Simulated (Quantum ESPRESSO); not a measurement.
# TePb (Fm-3m): converging a phonon run

Which settings are enough for the phonons of TePb (Fm-3m)?

Program: Quantum ESPRESSO 7.5. Level of theory: DFT LDA, scalar-relativistic, plane waves, GBRV ultrasoft pseudopotentials. Results are calculated unless marked as measured.

**What experiment says.**

“Correlated local dipoles in PbTe” (2017, arxiv:1709.02863) reports for PbTe, rocksalt, by single-crystal x-ray diffraction (melt-grown single-crystal fragment, about 42 um across, 125 K): lattice constant a (cubic lattice constant a at 125 K) 6.4397 ± 0.0001 Å.

For PbTe, rock salt (bulk crystal, 5 K), “Lattice Properties of PbX (X = S, Se, Te): Experimental Studies and ab initio Calculations Including Spin-Orbit Effects” (2008, arxiv:0808.3152) quotes earlier work: infrared mode (TO at Gamma) 18 cm⁻¹ [soft, strongly anharmonic mode near a ferroelectric instability].

## 1. The starting structure

The structure is cubic, space group Fm-3m (No. 225). The conventional cell has a = 6.462 Å, b = 6.462 Å, c = 6.462 Å, α = 90.00°, β = 90.00°, γ = 90.00°. Te has 6 Pb at 3.23 Å nearest. Nearest to Pb lie 6 Te at 3.23 Å. Farther neighbours and most contacts between anions are not listed.

## 2. A first look

Before anything dear is run, a loose run with smearing shows whether this is a metal and how far the cell is from rest.

Input file probe.in:

```
&CONTROL
  calculation = 'scf'
  prefix      = 'x'
  outdir      = './tmp'
  pseudo_dir  = './pseudo'
  tprnfor     = .true.
  tstress     = .true.
  verbosity   = 'high'
/
&SYSTEM
  ibrav       = 0
  nat         = 2
  ntyp        = 2
  ecutwfc     = 40.0
  ecutrho     = 240.0
  occupations = 'smearing'
  smearing    = 'gaussian'
  degauss     = 0.01
/
&ELECTRONS
  conv_thr         = 1.0d-07
  mixing_beta      = 0.7
  electron_maxstep = 100
/
ATOMIC_SPECIES
 Te    127.6000  Te.upf
 Pb    207.2000  Pb.upf
CELL_PARAMETERS angstrom
    -3.231000000    0.000000000    3.231000000
     0.000000000    3.231000000    3.231000000
    -3.231000000    3.231000000    0.000000000
ATOMIC_POSITIONS crystal
 Te     0.500000000   0.500000000   0.500000000
 Pb     0.000000000   0.000000000   0.000000000
K_POINTS automatic
 6 6 6 0 0 0
```

On the command line:

```console
OMP_NUM_THREADS=1 mpirun -n 2 pw.x -nk 2 -in probe.in > probe.out
```

The log of the run:

```text
[banners, grids, parts of the stress and lines that vanish by symmetry left out]
Program PWSCF v.7.5
     Message from routine setup:
     using ibrav=0 with symmetry is DISCOURAGED, use correct ibrav instead
[...]
kinetic-energy cutoff     =      40.0000  Ry
     charge density cutoff     =     240.0000  Ry
     scf convergence threshold =      1.0E-07
[...]
Exchange-correlation= SLA  PZ   NOGX NOGC
                           (   1   1   0   0   0   0   0)
[...]
48 Sym. Ops., with inversion, found
[...]
(     0          1          0      )
                  (     0          0          1      )
[...]
(  0.0000000  1.0000000  0.0000000 )
                  ( -0.0000000 -0.0000000  1.0000000 )
[...]
(     1          0         -1      )
                  (     0          0         -1      )
[...]
( -0.0000000 -1.0000000 -0.0000000 )
[...]
(     0          1         -1      )
                  (     0          1          0      )
[...]
( -1.0000000  0.0000000  0.0000000 )
                  (  0.0000000  1.0000000 -0.0000000 )
[...]
number of k points=    16  Gaussian smearing, width (Ry)=  0.0100
[...]
End of self-consistent calculation
[...]
the Fermi energy is     7.4217 ev
!    total energy              =    -190.62287037 Ry
[...]
convergence has been achieved in   7 iterations
[...]
atom    1 type  1   force =     0.00000000    0.00000000    0.00000000
     atom    2 type  2   force =     0.00000000    0.00000000    0.00000000
[...]
Total force =     0.000000     Total SCF correction =     0.000000
[...]
total   stress  (Ry/bohr**3)                   (kbar)     P=      -18.36
[...]
XML data file, charge density, pseudopotentials, collected wavefunctions

   JOB DONE.
```

The job ended after 4.4 s (2 MPI ranks of Intel Xeon Platinum 8488C (Sapphire Rapids), shared host; 8.3 s of CPU time).

This step gave:

| Property | Result |
| --- | --- |
| volume per atom | 33.73 Å³ |
| pressure | -1.836 GPa |
| gap on the k-mesh | 0.6234 eV |

A gap of 0.62 eV opens on this mesh, so the crystal is taken as an insulator; the start stands at -1.8 GPa.

## 3. Relaxing the cell and atoms

The relaxation runs at a cutoff a fifth above that of the response, since stress converges more slowly with the basis than frequencies do. Forces and stress are brought to rest with tight thresholds.

Input file relax.in:

```
&CONTROL
  calculation   = 'vc-relax'
  prefix        = 'x'
  outdir        = './tmp'
  pseudo_dir    = './pseudo'
  tprnfor       = .true.
  tstress       = .true.
  forc_conv_thr = 2.0d-05
  etot_conv_thr = 1.0d-07
  nstep         = 40
/
&SYSTEM
  ibrav       = 0
  nat         = 2
  ntyp        = 2
  ecutwfc     = 48
  ecutrho     = 288.0
  occupations = 'fixed'
  nbnd        = 12
/
&ELECTRONS
  conv_thr         = 1.0d-11
  mixing_beta      = 0.7
  electron_maxstep = 100
/
&IONS
/
&CELL
  press_conv_thr = 0.2
/
ATOMIC_SPECIES
 Te    127.6000  Te.upf
 Pb    207.2000  Pb.upf
CELL_PARAMETERS angstrom
    -3.231000000    0.000000000    3.231000000
     0.000000000    3.231000000    3.231000000
    -3.231000000    3.231000000    0.000000000
ATOMIC_POSITIONS crystal
 Te     0.500000000   0.500000000   0.500000000
 Pb     0.000000000   0.000000000   0.000000000
K_POINTS automatic
 6 6 6 0 0 0
```

On the command line:

```console
OMP_NUM_THREADS=1 mpirun -n 2 pw.x -nk 2 -in relax.in > relax.out
```

The log of the run:

```text
[banners, grids, parts of the stress and lines that vanish by symmetry left out]
[banner, memory and clock lines left out]
Program PWSCF v.7.5

[...]
kinetic-energy cutoff     =      48.0000  Ry
     charge density cutoff     =     288.0000  Ry
     scf convergence threshold =      1.0E-11
[...]
energy convergence thresh.=      1.0E-07
     force convergence thresh. =      2.0E-05
     press convergence thresh. =      2.0E-01
     Exchange-correlation= SLA  PZ   NOGX NOGC
                           (   1   1   0   0   0   0   0)
[...]
48 Sym. Ops., with inversion, found
[...]
number of k points=    16
[...]
c_bands:  2 eigenvalues not converged
     c_bands:  2 eigenvalues not converged
     c_bands:  2 eigenvalues not converged
     c_bands:  2 eigenvalues not converged
[...]
End of self-consistent calculation
[...]
highest occupied, lowest unoccupied level (ev):     7.1101    7.7335
!    total energy              =    -190.62317659 Ry
[...]
convergence has been achieved in  13 iterations
[...]
atom    1 type  1   force =     0.00000000    0.00000000    0.00000000
     atom    2 type  2   force =     0.00000000   -0.00000000    0.00000000
     Total force =     0.000000     Total SCF correction =     0.000000
[...]
total   stress  (Ry/bohr**3)                   (kbar)     P=      -18.67
[...]
number of bfgs steps    =   0
[...]
CELL_PARAMETERS (angstrom)
[...]
ATOMIC_POSITIONS (crystal)
Te               0.5000000000        0.5000000000        0.5000000000
Pb               0.0000000000        0.0000000000       -0.0000000000
[...]
New effective cutoffs (rho, wfc):  288.55   48.28
[...]
End of self-consistent calculation
[...]
highest occupied, lowest unoccupied level (ev):     7.2538    7.8567
!    total energy              =    -190.62366082 Ry
[...]
convergence has been achieved in   9 iterations
[...]
atom    1 type  1   force =     0.00000000    0.00000000    0.00000000
     atom    2 type  2   force =     0.00000000    0.00000000    0.00000000
     Total force =     0.000000     Total SCF correction =     0.000000
[...]
total   stress  (Ry/bohr**3)                   (kbar)     P=      -14.67
[...]
number of bfgs steps    =   1
[...]
CELL_PARAMETERS (angstrom)
[...]
ATOMIC_POSITIONS (crystal)
Te               0.5000000000        0.5000000000        0.5000000000
Pb               0.0000000000        0.0000000000       -0.0000000000
[...]
New effective cutoffs (rho, wfc):  291.32   48.74
[...]
End of self-consistent calculation
[...]
highest occupied, lowest unoccupied level (ev):     7.4735    8.0443
!    total energy              =    -190.62416242 Ry
[...]
convergence has been achieved in  13 iterations
[...]
atom    1 type  1   force =     0.00000000    0.00000000   -0.00000000
     atom    2 type  2   force =     0.00000000    0.00000000   -0.00000000
     Total force =     0.000000     Total SCF correction =     0.000000
[...]
total   stress  (Ry/bohr**3)                   (kbar)     P=       -8.29
[...]
number of bfgs steps    =   2
[...]
CELL_PARAMETERS (angstrom)
[...]
ATOMIC_POSITIONS (crystal)
[...]
New effective cutoffs (rho, wfc):  294.91   49.34
[...]
End of self-consistent calculation
[...]
highest occupied, lowest unoccupied level (ev):     7.7603    8.2879
!    total energy              =    -190.62437086 Ry
[...]
convergence has been achieved in  15 iterations
[...]
atom    1 type  1   force =     0.00000000    0.00000000    0.00000000
     atom    2 type  2   force =    -0.00000000   -0.00000000   -0.00000000
     Total force =     0.000000     Total SCF correction =     0.000000
[...]
total   stress  (Ry/bohr**3)                   (kbar)     P=        0.52
[...]
number of bfgs steps    =   3
[...]
CELL_PARAMETERS (angstrom)
[...]
ATOMIC_POSITIONS (crystal)
[...]
New effective cutoffs (rho, wfc):  294.70   49.31
[...]
End of self-consistent calculation
[...]
highest occupied, lowest unoccupied level (ev):     7.7433    8.2735
!    total energy              =    -190.62437166 Ry
[...]
convergence has been achieved in  15 iterations
[...]
atom    1 type  1   force =     0.00000000    0.00000000    0.00000000
     atom    2 type  2   force =     0.00000000    0.00000000    0.00000000
     Total force =     0.000000     Total SCF correction =     0.000000
[...]
total   stress  (Ry/bohr**3)                   (kbar)     P=       -0.02
[...]
number of bfgs steps    =   4
[...]
small trust_radius: resetting bfgs history
[...]
CELL_PARAMETERS (angstrom)
[...]
ATOMIC_POSITIONS (crystal)
[...]
New effective cutoffs (rho, wfc):  294.70   49.31
[...]
End of self-consistent calculation
[...]
highest occupied, lowest unoccupied level (ev):     7.7435    8.2736
!    total energy              =    -190.62437166 Ry
[...]
convergence has been achieved in   3 iterations
[...]
atom    1 type  1   force =     0.00000000    0.00000000   -0.00000000
     atom    2 type  2   force =    -0.00000000   -0.00000000    0.00000000
     Total force =     0.000000     Total SCF correction =     0.000000
[...]
total   stress  (Ry/bohr**3)                   (kbar)     P=       -0.01
[...]
bfgs converged in   6 scf cycles and   5 bfgs steps
[...]
End of BFGS Geometry Optimization
     Final enthalpy           =    -190.6243716575 Ry
     File ./tmp/x.bfgs deleted, as requested
[...]
CELL_PARAMETERS (angstrom)
[...]
ATOMIC_POSITIONS (crystal)
Te               0.5000000000        0.5000000000        0.5000000000
Pb               0.0000000000       -0.0000000000        0.0000000000
[...]
Final scf calculation at the relaxed structure.
[...]
kinetic-energy cutoff     =      48.0000  Ry
     charge density cutoff     =     288.0000  Ry
     scf convergence threshold =      1.0E-13
[...]
press convergence thresh. =      2.0E-01
     Exchange-correlation= SLA  PZ   NOGX NOGC
                           (   1   1   0   0   0   0   0)
[...]
48 Sym. Ops., with inversion, found
[...]
number of k points=    16
[...]
c_bands:  1 eigenvalues not converged
[...]
c_bands:  2 eigenvalues not converged
[...]
End of self-consistent calculation
[...]
highest occupied, lowest unoccupied level (ev):     7.7435    8.2736
!    total energy              =    -190.62432927 Ry
[...]
convergence has been achieved in  14 iterations
[...]
atom    1 type  1   force =     0.00000000    0.00000000    0.00000000
     atom    2 type  2   force =     0.00000000    0.00000000    0.00000000
     Total force =     0.000000     Total SCF correction =     0.000000
[...]
total   stress  (Ry/bohr**3)                   (kbar)     P=       -0.09
[...]
XML data file, charge density, pseudopotentials, collected wavefunctions
```

It took 38 s on 2 MPI ranks; 76 s of CPU time.

Step by step:

```csv
step,energy less that of the first step (eV),largest force (eV/Å),pressure (GPa),volume (Å³)
1,0.0000,0.0000,-1.87,67.46
2,-0.0066,0.0000,-1.47,66.82
3,-0.0134,0.0000,-0.83,65.87
4,-0.0162,0.0000,0.05,64.67
5,-0.0163,0.0000,0.00,64.74
6,-0.0163,0.0000,0.00,64.74
7,-0.0157,0.0000,-0.01,64.74
```

```csv
"conventional cell, symmetrised",before,after,change
a (Å),6.462,6.374,-1.4 %
b (Å),6.462,6.374,-1.4 %
c (Å),6.462,6.374,-1.4 %
volume (Å³/atom),33.73,32.37,-4.0 %
```

Final coordinates:

```
Te Pb
1.0
    -3.18694    0.00000    3.18694
     0.00000    3.18694    3.18694
    -3.18694    3.18694    0.00000
Te Pb
1 1
Direct
  0.50000 0.50000 0.50000
  0.00000 0.00000 0.00000
```

The last row of the table of steps is pw.x's closing run on a basis chosen anew for the final cell, so its energy can jump.

Numbers from this step:

```yaml
volume_per_atom: 32.37 Å³
pressure: -0.009 GPa
gap_on_the_k_mesh: 0.5301 eV
```

The volume changes by -4.0 % from the cell with which this run began.

## 4. Ground state

The response is built on this ground state, so it is converged far tighter than an energy would need. With a gap, occupations are fixed, which also allows the response to an electric field.

Input file scf.in:

```
&CONTROL
  calculation = 'scf'
  prefix      = 'x'
  outdir      = './tmp'
  pseudo_dir  = './pseudo'
  tprnfor     = .true.
  tstress     = .true.
/
&SYSTEM
  ibrav       = 0
  nat         = 2
  ntyp        = 2
  ecutwfc     = 40.0
  ecutrho     = 240.0
  occupations = 'fixed'
  nbnd        = 12
/
&ELECTRONS
  conv_thr         = 1.0d-12
  mixing_beta      = 0.7
  electron_maxstep = 100
/
ATOMIC_SPECIES
 Te    127.6000  Te.upf
 Pb    207.2000  Pb.upf
CELL_PARAMETERS angstrom
    -3.186939221    0.000000000    3.186939221
     0.000000000    3.186939221    3.186939221
    -3.186939221    3.186939221    0.000000000
ATOMIC_POSITIONS crystal
 Te     0.500000000   0.500000000   0.500000000
 Pb     0.000000000   0.000000000   0.000000000
K_POINTS automatic
 6 6 6 0 0 0
```

On the command line:

```console
OMP_NUM_THREADS=1 mpirun -n 2 pw.x -nk 2 -in scf.in > scf.out
```

The log of the run:

```text
[banners, grids, parts of the stress and lines that vanish by symmetry left out]
[banner, memory and clock lines left out]
Program PWSCF v.7.5

[...]
kinetic-energy cutoff     =      40.0000  Ry
     charge density cutoff     =     240.0000  Ry
     scf convergence threshold =      1.0E-12
[...]
Exchange-correlation= SLA  PZ   NOGX NOGC
                           (   1   1   0   0   0   0   0)
[...]
48 Sym. Ops., with inversion, found
[...]
number of k points=    16
[...]
c_bands:  5 eigenvalues not converged
     c_bands:  4 eigenvalues not converged
     c_bands:  2 eigenvalues not converged
     c_bands:  2 eigenvalues not converged
     c_bands:  2 eigenvalues not converged
     c_bands:  4 eigenvalues not converged
[...]
End of self-consistent calculation
[...]
highest occupied, lowest unoccupied level (ev):     7.7434    8.2736
!    total energy              =    -190.62402482 Ry
[...]
convergence has been achieved in  20 iterations
[...]
atom    1 type  1   force =     0.00000000   -0.00000000   -0.00000000
     atom    2 type  2   force =    -0.00000000   -0.00000000    0.00000000
     Total force =     0.000000     Total SCF correction =     0.000000
[...]
total   stress  (Ry/bohr**3)                   (kbar)     P=        0.20
[...]
XML data file, charge density, pseudopotentials, collected wavefunctions
```

The job ended after 8.2 s (2 MPI ranks).

This step gave:

```
pressure          : 0.02 GPa
gap on the k-mesh : 0.5302 eV
```

The cell stands at 0.02 GPa, close enough for phonons.

(Continued in part 2 of 4.)

[Host names and launcher messages were left out of these logs when they were recorded.]

[Logs are printed without paths, hosts, clocks, repeated set-up lines and the standing remarks that a program may print on its own settings, such as how far it seeks lower states.]

[Hosts, paths, dates, database ids (printed as entryN), source tags and the programs' standing remarks are cut or masked in the printed files.]
